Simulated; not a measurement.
# The substitutional impurity Au_Zn in ZnO (P6_3mc) at charge +1

How does the lattice of ZnO (P6_3mc) respond to Au_Zn at charge +1, and which states lie at the filling edge? The model is a cell of 72 host atoms with 1 Zn taken out and 1 Au put in.

Main program and level: unnamed code; plane-wave PAW DFT, r2SCAN; relaxation and single points of a defect supercell at fixed charge in a uniform background.

### 1. Set-up

The cell holds 72 atoms: 35 Zn, 36 O and 1 Au. Cell: a = 9.705 Å, b = 9.705 Å, c = 10.424 Å, α = 90.0°, β = 90.0°, γ = 120.0°. It derives from ZnO (space group P6_3mc). Nearest the centre at fractional (0.444, 0.556, 0.500): Au38 at 0.00 Å, O11 at 1.97 Å, O43 at 1.97 Å, O35 at 1.97 Å, O40 at 1.98 Å, Zn9 at 3.21 Å, Zn41 at 3.21 Å, Zn13 at 3.21 Å. The cell carries charge +1.

Known beforehand: the electronic dielectric constant, (5.30, 5.30, 5.34), and the static one, (10.07, 10.07, 10.93), from a response run on this crystal (DFPT, PBEsol) at that run's own cell.

The cell's shortest repeat is 9.7 Å.

Spin is on, and the cell's moment is fixed at 2 μB.

### 2. Geometry, r2SCAN

Random displacements of about 0.05 Å break the site symmetry at the start, so that the relaxation can reach a distorted minimum if there is one. Forces are taken at one point at (¼, ¼, ¼). The cell holds 1 electron fewer than the neutral one, with a uniform background that keeps it neutral on the whole. The moment is locked at 2 μB to get this spin state; other moments, where tried, are runs of their own.

The input, qp1_M2.relax/input.yaml:

```yaml
crystal:
  lattice:
    - [9.70468648, 0.0, 0.0]
    - [-4.85234324, 8.40450503, 0.0]
    - [0.0, 0.0, 10.424417]
  atoms:
    - { symbol: Zn, position: [0.22222222, 0.11111111, 0.25020876] }
    - { symbol: Zn, position: [0.11111111, 0.22222222, 0.00020876] }
    - { symbol: O, position: [0.22222222, 0.11111111, 0.43994624] }
    - { symbol: O, position: [0.11111111, 0.22222222, 0.18994624] }
    - { symbol: Zn, position: [0.22222222, 0.11111111, 0.75020876] }
    - { symbol: Zn, position: [0.11111111, 0.22222222, 0.50020876] }
    - { symbol: O, position: [0.22222222, 0.11111111, 0.93994624] }
    - { symbol: O, position: [0.11111111, 0.22222222, 0.68994624] }
    - { symbol: Zn, position: [0.22222222, 0.44444444, 0.25020876] }
    - { symbol: Zn, position: [0.11111111, 0.55555556, 0.00020876] }
    - { symbol: O, position: [0.22222222, 0.44444444, 0.43994624] }
    - { symbol: O, position: [0.11111111, 0.55555556, 0.18994624] }
    - { symbol: Zn, position: [0.22222222, 0.44444444, 0.75020876] }
    - { symbol: Zn, position: [0.11111111, 0.55555556, 0.50020876] }
    - { symbol: O, position: [0.22222222, 0.44444444, 0.93994624] }
    - { symbol: O, position: [0.11111111, 0.55555556, 0.68994624] }
    - { symbol: Zn, position: [0.22222222, 0.77777778, 0.25020876] }
    - { symbol: Zn, position: [0.11111111, 0.88888889, 0.00020876] }
    - { symbol: O, position: [0.22222222, 0.77777778, 0.43994624] }
    - { symbol: O, position: [0.11111111, 0.88888889, 0.18994624] }
    - { symbol: Zn, position: [0.22222222, 0.77777778, 0.75020876] }
    - { symbol: Zn, position: [0.11111111, 0.88888889, 0.50020876] }
    - { symbol: O, position: [0.22222222, 0.77777778, 0.93994624] }
    - { symbol: O, position: [0.11111111, 0.88888889, 0.68994624] }
    - { symbol: Zn, position: [0.55555556, 0.11111111, 0.25020876] }
    - { symbol: Zn, position: [0.44444444, 0.22222222, 0.00020876] }
    - { symbol: O, position: [0.55555556, 0.11111111, 0.43994624] }
    - { symbol: O, position: [0.44444444, 0.22222222, 0.18994624] }
    - { symbol: Zn, position: [0.55555556, 0.11111111, 0.75020876] }
    - { symbol: Zn, position: [0.44444444, 0.22222222, 0.50020876] }
    - { symbol: O, position: [0.55555556, 0.11111111, 0.93994624] }
    - { symbol: O, position: [0.44444444, 0.22222222, 0.68994624] }
    - { symbol: Zn, position: [0.55555556, 0.44444444, 0.25020876] }
    - { symbol: Zn, position: [0.44444444, 0.55555556, 0.00020876] }
    - { symbol: O, position: [0.55555556, 0.44444444, 0.43994624] }
    - { symbol: O, position: [0.44444444, 0.55555556, 0.18994624] }
    - { symbol: Zn, position: [0.55555556, 0.44444444, 0.75020876] }
    - { symbol: Au, position: [0.44444444, 0.55555556, 0.50020876] }
    - { symbol: O, position: [0.55555556, 0.44444444, 0.93994624] }
    - { symbol: O, position: [0.44444444, 0.55555556, 0.68994624] }
    - { symbol: Zn, position: [0.55555556, 0.77777778, 0.25020876] }
    - { symbol: Zn, position: [0.44444444, 0.88888889, 0.00020876] }
    - { symbol: O, position: [0.55555556, 0.77777778, 0.43994624] }
    - { symbol: O, position: [0.44444444, 0.88888889, 0.18994624] }
    - { symbol: Zn, position: [0.55555556, 0.77777778, 0.75020876] }
    - { symbol: Zn, position: [0.44444444, 0.88888889, 0.50020876] }
    - { symbol: O, position: [0.55555556, 0.77777778, 0.93994624] }
    - { symbol: O, position: [0.44444444, 0.88888889, 0.68994624] }
    - { symbol: Zn, position: [0.88888889, 0.11111111, 0.25020876] }
    - { symbol: Zn, position: [0.77777778, 0.22222222, 0.00020876] }
    - { symbol: O, position: [0.88888889, 0.11111111, 0.43994624] }
    - { symbol: O, position: [0.77777778, 0.22222222, 0.18994624] }
    - { symbol: Zn, position: [0.88888889, 0.11111111, 0.75020876] }
    - { symbol: Zn, position: [0.77777778, 0.22222222, 0.50020876] }
    - { symbol: O, position: [0.88888889, 0.11111111, 0.93994624] }
    - { symbol: O, position: [0.77777778, 0.22222222, 0.68994624] }
    - { symbol: Zn, position: [0.88888889, 0.44444444, 0.25020876] }
    - { symbol: Zn, position: [0.77777778, 0.55555556, 0.00020876] }
    - { symbol: O, position: [0.88888889, 0.44444444, 0.43994624] }
    - { symbol: O, position: [0.77777778, 0.55555556, 0.18994624] }
    - { symbol: Zn, position: [0.88888889, 0.44444444, 0.75020876] }
    - { symbol: Zn, position: [0.77777778, 0.55555556, 0.50020876] }
    - { symbol: O, position: [0.88888889, 0.44444444, 0.93994624] }
    - { symbol: O, position: [0.77777778, 0.55555556, 0.68994624] }
    - { symbol: Zn, position: [0.88888889, 0.77777778, 0.25020876] }
    - { symbol: Zn, position: [0.77777778, 0.88888889, 0.00020876] }
    - { symbol: O, position: [0.88888889, 0.77777778, 0.43994624] }
    - { symbol: O, position: [0.77777778, 0.88888889, 0.18994624] }
    - { symbol: Zn, position: [0.88888889, 0.77777778, 0.75020876] }
    - { symbol: Zn, position: [0.77777778, 0.88888889, 0.50020876] }
    - { symbol: O, position: [0.88888889, 0.77777778, 0.93994624] }
    - { symbol: O, position: [0.77777778, 0.88888889, 0.68994624] }
  host:
    repeats: [3, 3, 2]
    atoms:
      - { symbol: Zn, position: [0.66666667, 0.33333333, 0.50041752] }
      - { symbol: Zn, position: [0.33333333, 0.66666667, 0.00041752] }
      - { symbol: O, position: [0.66666667, 0.33333333, 0.87989248] }
      - { symbol: O, position: [0.33333333, 0.66666667, 0.37989248] }
total_charge: 1
basis:
  ecutwfc: 500
  xc_grid: 2
hamiltonian:
  xc: r2scan
  pseudopotentials: { kind: paw, paw: { folder: soft_1 } }
kpoints:
  mp_grid: { grid: [1, 1, 1], shift: [0.25, 0.25, 0.25] }
magnetization:
  spin_polarized: true
  initial_magnetization: 2
  spin_locking: { lock_magnetization: hard }
scf:
  occupations: { method: fixed }
  max_iter: 100
output:
  forces: true
  charged_corrections:
    epsilon: [5.3, 5.3, 5.34]
    static_epsilon: [10.07, 10.07, 10.93]
    defect_position: [0.444444, 0.555556, 0.500209]
relax:
  f_tol: 0.02
  max_steps: 80
  random_displacement: { amplitude: 0.05, seed: 6271 }
checkpoint:
  write: "../qp1_M2.relax.run"
  compress: false
  write_wavefunctions: true
  write_every: 100000
```

Command:

```
$ dft run input.yaml --threads 4 --pin off --max-ram 15073MiB --backend cpu --events-out ev --progress --plain --runs-dir out
```

Numbers of over 12 decimals in the logs are rounded to 6 here.

The program printed:

```text
[... repeated set-up lines and file paths are left out, and long positions are rounded to six places ...]
Warning: This run holds its total moment fixed (magnetization.spin_locking.lock_magnetization: hard) and mixes its density by anderson or broyden (scf.mixing.algorithm, typed or taken by auto). [...]
Engine: dft, aarch64-unknown-linux-gnu
Pseudopotentials: kind: paw
Pseudopotential: Zn, paw, valence charge 12, recommended cutoff 500 eV (meta_gga), soft_1/Zn.paw
Pseudopotential: O, paw, valence charge 6, recommended cutoff 500 eV (meta_gga), soft_1/O.paw
Pseudopotential: Au, paw, valence charge 19, recommended cutoff 500 eV (meta_gga), soft_1/Au.paw
Functional definition: r2SCAN
  parameter k0 = 0.174
  parameter k1 = 0.065
  parameter a1 = 4.9479
  exchange = r2scan_x(k0 = k0, k1 = k1, a1 = a1)
  correlation = r2scan_c
Crystal: 72 atoms, lattice volume = 850.248 Å³
Basis set: ecut = 500 eV, 21561 PW (Γ), exchange–correlation on 144×144×160 points (8 copies of the dense FFT grid, shifted against one another)
Bands: 400, of which v1, the nominal top of the filled ones, is band 327 counted from 1 (326 counted from 0)
Symmetry: 1 space group operations
k-points: 1
Non-local potential: Zn, projectors of the file, l = 0: 2, l = 1: 2, l = 2: 3, l = 3: 1
Non-local potential: O, projectors of the file, l = 0: 2, l = 1: 2, l = 2: 1
Non-local potential: Au, projectors of the file, l = 0: 3, l = 1: 2, l = 2: 2, l = 3: 1
PAW form: soft (Blöchl's): semilocal exchange-correlation on the pseudo side does not see the compensation charge
PAW frozen core: Zn, regenerated for the run's functional (the file was generated under x = pbe(κ = 0.804, μ = 0.219515), c = pbe(β = 0.066725))
PAW frozen core: O, regenerated for the run's functional (the file was generated under x = pbe(κ = 0.804, μ = 0.219515), c = pbe(β = 0.066725))
PAW frozen core: Au, regenerated for the run's functional (the file was generated under x = pbe(κ = 0.804, μ = 0.219515), c = pbe(β = 0.066725))
PAW one-centre angular grid: Zn, 590 points (default); XC on 160 Gauss nodes
PAW one-centre angular grid: O, 302 points (default); XC on 160 Gauss nodes
PAW one-centre angular grid: Au, 590 points (default); XC on 160 Gauss nodes
Initial density: superposition of atomic densities (chi_scale 0.1, normalization cell, long waves kept (reshape's long-wave potential 0.45 eV rms))
Starting moments: Σ|m| = 2 μB on 72 of 72 sites
Initial wavefunctions: pseudopotential atomic-orbital guess
Functional: x = r2scan, c = r2scan; τ floored in thin density (d = 2e-4 eV/Å³)
SCF iter   1: F=—  HF=-150095.500041 eV  |F-HF|=—  |Δ(HF+E_count)|=         —  Δρ=8.94e-2 (↑7.74e-2 ↓8.94e-2)  dr2=4.23e2  dr2_τ=2.61e0  dr2_m=6.57e-1  M=2.000 μB ∫|m|=2.008 μB  β_m=1.20  ethr=3.10e-3  ⟨swp⟩=5.0  Hψ=3586  notcnv=0  defer=134
preconditioner: auto → Resta (q_TF=auto, 2.612 Å⁻¹)  ε∞=5.6  [insulator: Δε(μ)=0.095 eV  Ē_g=15.027 eV  n_scr=242 (ndim 8)  ℏωp=32.4 eV  f_vac=0.000  ε∞_Penn≈5.6]
spin=Collinear: Resta preconditioning applied to the charge; magnetization (m = ρ↑ − ρ↓) channel mixes plain (no charge-response kernel on spin).
SCF iter   2: F=—  HF=-150061.564488 eV  |F-HF|=—  |Δ(HF+E_count)|=    3.39e1  Δρ=4.07e-2 (↑3.82e-2 ↓4.07e-2)  dr2=3.62e1  dr2_τ=2.99e0  dr2_m=7.46e-1  M=2.000 μB ∫|m|=2.043 μB  β_m=1.20  ethr=3.10e-3  ⟨swp⟩=3.5  Hψ=2118  notcnv=0  defer=142  κ⁻¹=1.0e0(r=1)
SCF iter   3: F=—  HF=-150058.609149 eV  |F-HF|=—  |Δ(HF+E_count)|=    2.96e0  Δρ=2.49e-2 (↑2.49e-2 ↓2.45e-2)  dr2=1.40e1  dr2_τ=8.52e-2  dr2_m=2.30e-1  M=2.000 μB ∫|m|=2.287 μB  β_m=1.20  ethr=3.10e-3  ⟨swp⟩=2.0  Hψ=1535  notcnv=0  defer=141  κ⁻¹=1.4e-2(r=2)
SCF iter   4: F=—  HF=-150056.466654 eV  |F-HF|=—  |Δ(HF+E_count)|=    2.14e0  Δρ=1.07e-2 (↑1.07e-2 ↓1.00e-2)  dr2=3.08e0  dr2_τ=3.83e-2  dr2_m=1.39e-1  M=2.000 μB ∫|m|=2.288 μB  β_m=1.20  ethr=2.13e-3  ⟨swp⟩=2.5  Hψ=1536  notcnv=0  defer=142  κ⁻¹=5.9e-3(r=3)
SCF iter   5: F=—  HF=-150056.600976 eV  |F-HF|=—  |Δ(HF+E_count)|=   1.34e-1  Δρ=5.86e-3 (↑5.86e-3 ↓5.27e-3)  dr2=1.09e0  dr2_τ=1.06e-2  dr2_m=1.06e-2  M=2.000 μB ∫|m|=2.212 μB  β_m=1.20  ethr=4.71e-4  ⟨swp⟩=2.0  Hψ=1318  notcnv=0  defer=142  κ⁻¹=8.4e-4(r=4)
SCF iter   6: F=—  HF=-150056.872766 eV  |F-HF|=—  |Δ(HF+E_count)|=   2.72e-1  Δρ=3.81e-3 (↑3.47e-3 ↓3.81e-3)  dr2=2.74e-1  dr2_τ=2.76e-3  dr2_m=2.88e-3  M=2.000 μB ∫|m|=2.183 μB  β_m=1.20  ethr=1.66e-4  ⟨swp⟩=2.5  Hψ=1536  notcnv=0  defer=142  κ⁻¹=1.9e-4(r=5)
SCF iter   7: F=—  HF=-150057.037532 eV  |F-HF|=—  |Δ(HF+E_count)|=   1.65e-1  Δρ=2.70e-3 (↑2.70e-3 ↓2.65e-3)  dr2=1.29e-1  dr2_τ=1.10e-3  dr2_m=2.29e-3  M=2.000 μB ∫|m|=2.189 μB  β_m=1.20  ethr=4.19e-5  ⟨swp⟩=2.5  Hψ=1327  notcnv=0  defer=142  κ⁻¹=4.9e-5(r=6)
SCF iter   8: F=—  HF=-150057.070112 eV  |F-HF|=—  |Δ(HF+E_count)|=   3.26e-2  Δρ=1.24e-3 (↑1.24e-3 ↓9.07e-4)  dr2=2.36e-2  dr2_τ=3.87e-4  dr2_m=1.10e-3  M=2.000 μB ∫|m|=2.206 μB  β_m=1.20  ethr=1.97e-5  ⟨swp⟩=2.5  Hψ=1432  notcnv=0  defer=142  κ⁻¹=1.2e-5(r=7)
SCF iter   9: F=—  HF=-150057.067203 eV  |F-HF|=—  |Δ(HF+E_count)|=   2.91e-3  Δρ=5.31e-4 (↑5.31e-4 ↓4.45e-4)  dr2=3.18e-3  dr2_τ=8.84e-5  dr2_m=4.95e-4  M=2.000 μB ∫|m|=2.205 μB  β_m=1.20  ethr=3.61e-6  ⟨swp⟩=2.0  Hψ=1430  notcnv=0  defer=142  κ⁻¹=5.9e-6(r=8)
[...]
relax step   7: F+E_penalty+E_count = -150059.73177017 eV  Δ(F+E_penalty+E_count) = -4.422e-4 eV  max|allowed force component| = 1.023e-2 eV/Å  Δτ_max = 0.0100 Å  (9 SCF iters, accepted)
NSCF: frozen V_eff on 1 k-points
the band table was solved once a step of the walk had ended and its energy, with any forces and stress, was formed, with the checks that follow a solve (3111 applications of the Hamiltonian). They found nothing against the state; [...]
iter 1 solved again at ethr=6.33e-12 eV; its pass at ethr=3.10e-3 eV (dr2=4.14e-8 eV) is discarded
SCF iter   1: F=—  HF=-150059.731770 eV  |F-HF|=—  |Δ(HF+E_count)|=         —  Δρ=1.39e-6 (↑1.39e-6 ↓1.34e-6)  dr2=4.13e-8  dr2_τ=4.19e-10  dr2_m=3.92e-10  M=2.000 μB ∫|m|=2.298 μB  β_m=1.20  ethr=6.33e-12  ⟨swp⟩=2.0  Hψ=2835  notcnv=0
SCF iter   2: F=-150059.731770 eV  HF=-150059.731770 eV  |F-HF|=7.10e-9  |Δ(HF+E_count)|=   1.14e-8  Δρ=9.93e-7 (↑9.93e-7 ↓9.84e-7)  dr2=2.45e-8  dr2_τ=1.95e-10  dr2_m=1.75e-11  M=2.000 μB ∫|m|=2.298 μB  ethr=6.32e-12  ⟨swp⟩=2.0  Hψ=1462  notcnv=0
SCF 8 converged in 2 iterations: F = -150059.731770 eV  dr2 = 2.45e-8
NSCF: frozen V_eff on 1 k-points
the band table was solved once a step of the walk had ended and its energy, with any forces and stress, was formed, with the checks that follow a solve (2244 applications of the Hamiltonian). They found nothing against the state; [...]
SCF converged after 2 iterations
Stability not checked: this state was not tested for a lower state beside it, because the mixer in use, unlike msr1, does not test its closes by its own steps (another_mixer; see scf.mixing.algorithm and scf.lower_state_search)
Magnetization: 2.0000 μB (328.0000 up, 326.0000 down)
Absolute magnetization: 2.3053 μB (∫|ρ↑−ρ↓|, with the PAW one-centre terms)
Spin contamination: 0.0105 ħ² per cell (⟨S²⟩ above its minimum at these occupations)
Per-site moments (μB) at R_I (Å): [(0.000993577, 0.809677), (0.00133251, 0.809540), (0.00500384, 0.803434), [... 69 left out ...]
Free energy (F): -150059.731770 eV
Harris-Foulkes:  -150059.731770 eV  (|F-HF|=7.10e-9)
Internal energy: -150059.731770 eV  (E = F + TS)
E sigma→0 (E₀):  -150059.731770 eV
Fermi energy:    6.956635 (↑ 6.956635, ↓ 6.948818) eV
--- Per-component energies (eV) ---
  E_band       = 499.080479
  E_kinetic    = 11756.301753
  E_local      = -80211.277924  (includes V_loc(G=0)·N_el)
  E_nonlocal   = 31072.361791
  E_hartree    = 30337.414831
  E_xc         = -5171.264558
  E_vxc        = -5711.778491  (∫ρ·V_xc dr)
  E_paw        = -82833.308545  (= ΣΔE_a)
  E_vpaw       = -17421.067221  (= ΣTr[D̂ρ^β])
  E_aug_tail   = 0.011879  (compensation charges beyond the density's cutoff)
  E_vtau       = 339.700977  (kinetic-family band-sum trace: ∫τ·v_τ [+ j·A + Jᵃ·Aᵃ] dr)
  E_ewald      = -55002.253078
  E_core_change = -7.717919  (= ΣΔE_core)
  E_smearing   = -0.000000  (= −TS)
  E_closure    = -0.000000  (closes the sum)
  E_deformation_potential = 14.356952  (in the stress; not in F)
  Σ components = -150059.731770   (vs F -150059.731770, Δ=0.00e0)
--- Forces (eV/Å), atoms counted from 1 ---
  atom   1  Zn    -0.00116542    -0.00057891     0.00004129
  atom   2  Zn    -0.00045525    -0.00269109     0.00305259
  [... 6 atoms left out ...]
  atom   9  Zn    -0.00512976    -0.00368167    -0.00129368
  [... 1 atom left out ...]
  atom  11  O     -0.00065327    -0.00838745     0.00123992
  [... 1 atom left out ...]
  atom  13  Zn     0.00258285    -0.00117344    -0.00508272
  [... 19 atoms left out ...]
  atom  33  Zn     0.00456866    -0.00203094    -0.00013606
  [... 1 atom left out ...]
  atom  35  O     -0.00225030     0.00082374    -0.00049224
  [... 2 atoms left out ...]
  atom  38  Au     0.00399583     0.01025464     0.00375908
  [... 1 atom left out ...]
  atom  40  O     -0.00047003    -0.00135351    -0.00086828
  atom  41  Zn     0.00094503     0.00706912    -0.00127558
  [... 1 atom left out ...]
  atom  43  O      0.00264609    -0.00323024     0.00296527
  [... 1 atom left out ...]
  atom  45  Zn     0.00221857    -0.00009382    -0.00486108
  [... 27 atoms left out ...]
  max |Σ_I F_I| component: 1.81e-2 eV/Å
--- Charged-cell corrections in eV (Makov–Payne, q = +1.000 e, ε = [10.070, 10.070, 10.930]) ---
  F (periodic)     = -150059.731770  (uncorrected; the corrections below are reported, never added to it)
  E_corr1          = +0.209311  (monopole, q²α_M/2ε̄L, of the cell on which ε is isotropic)
  F Makov-Payne    = -150059.522459  (F + E_corr1; no measured alignment; for a localised charge, not one spread in a band: unchecked)
  no potential alignment in this run, which stands beside a crystal: run the host's input off dft write-host-input, and read the two finished runs by dft place-levels (neither reads a slab, a wire or a sheet, whose cell leaves a vacuum)
--- Band table (eV) ---
  k-point 0 ↑: bands = ["-100.4537", "-51.3472", "-51.2845", "-51.1771", [... 392 left out ...] "18.0365", "18.0610", "18.0859", "18.1189"]
  k-point 0 ↓: bands = ["-99.9579", "-50.7187", "-50.6643", "-50.6200", [... 392 left out ...] "18.0486", "18.0691", "18.0916", "18.1251"]
--- Relaxed structure (7 steps of the walk, 7 accepted, 0 SCFs on fresh bases) ---
  F+E_penalty+E_count = -150059.73177017 eV   max|allowed force component| = 1.023e-2 eV/Å
  atoms:
    - { symbol: Zn, position: [0.222732, 0.109205, 0.249366] }
    - { symbol: Zn, position: [0.110971, 0.220319, -0.001525] }
    [... 6 atoms left out ...]
    - { symbol: Zn, position: [0.215626, 0.438335, 0.244326] }
    [... 1 atom left out ...]
    - { symbol: O, position: [0.188849, 0.416274, 0.436632] }
    [... 1 atom left out ...]
    - { symbol: Zn, position: [0.217878, 0.441026, 0.752052] }
    [... 19 atoms left out ...]
    - { symbol: Zn, position: [0.555225, 0.445647, 0.246602] }
    [... 1 atom left out ...]
    - { symbol: O, position: [0.554836, 0.446058, 0.438446] }
    [... 2 atoms left out ...]
    - { symbol: Au, position: [0.423979, 0.576529, 0.481004] }
    [... 1 atom left out ...]
    - { symbol: O, position: [0.443029, 0.558478, 0.692147] }
    - { symbol: Zn, position: [0.562422, 0.785090, 0.244793] }
    [... 1 atom left out ...]
    - { symbol: O, position: [0.584412, 0.811945, 0.437171] }
    [... 1 atom left out ...]
    - { symbol: Zn, position: [0.560308, 0.783582, 0.752161] }
    [... 27 atoms left out ...]
```

It took 11 min on 4 threads of Arm Neoverse V1, shared host; peak memory 5.1 GiB.

Step by step:

```
step  energy less that of the first step (eV)  largest force component (eV/Å)
   1                                   0.0000                          4.0565
   2                                  -1.9197                          1.0439
   3                                  -2.5458                          0.3462
   4                                  -2.6223                          0.3523
   5                                  -2.6506                          0.0806
   6                                  -2.6550                          0.0250
   7                                  -2.6555                          0.0102
```

The atoms that moved most (Å, from the sites as typed, ahead of the random displacement, the mean shift of all atoms taken out):

```
atom      dx      dy      dz  length
Au38  -0.301   0.171  -0.198   0.399
 O11  -0.188  -0.242  -0.032   0.308
 O43   0.114   0.282  -0.027   0.305
 Zn6   0.018  -0.157   0.063   0.170
Zn70   0.144   0.064   0.064   0.170
 Zn9  -0.035  -0.057  -0.059   0.089
Zn41   0.031   0.056  -0.054   0.084
 O19   0.068  -0.041   0.000   0.079
```

The largest force component ends at 0.0102 eV/Å, within the tolerance of 0.02 eV/Å. The energy fell by 2.66 eV, counted from the randomly displaced start.

Neighbours of Au38 at the end:

```
atom  distance (Å)
 O11         2.071
 O43         2.073
 O40         2.223
 O35         2.241
Zn14         3.012
Zn46         3.016
 O36         3.018
Zn41         3.041
 Zn9         3.043
```

(Continued in part 2 of 2.)

[Logs are printed without paths, hosts, clocks, repeated set-up lines and the standing remarks that a program may print on its own settings, such as how far it seeks lower states.]

[Hosts, paths, dates, database ids (printed as entryN), source tags and the programs' standing remarks are cut or masked in the printed files.]

[A defect's name tells the site on which it was built; relaxed atoms can leave that site.]

[For some hosts the program warned that the k-mesh of the response run may be too coarse for force constants and the static dielectric constant; such warnings are not shown here.]
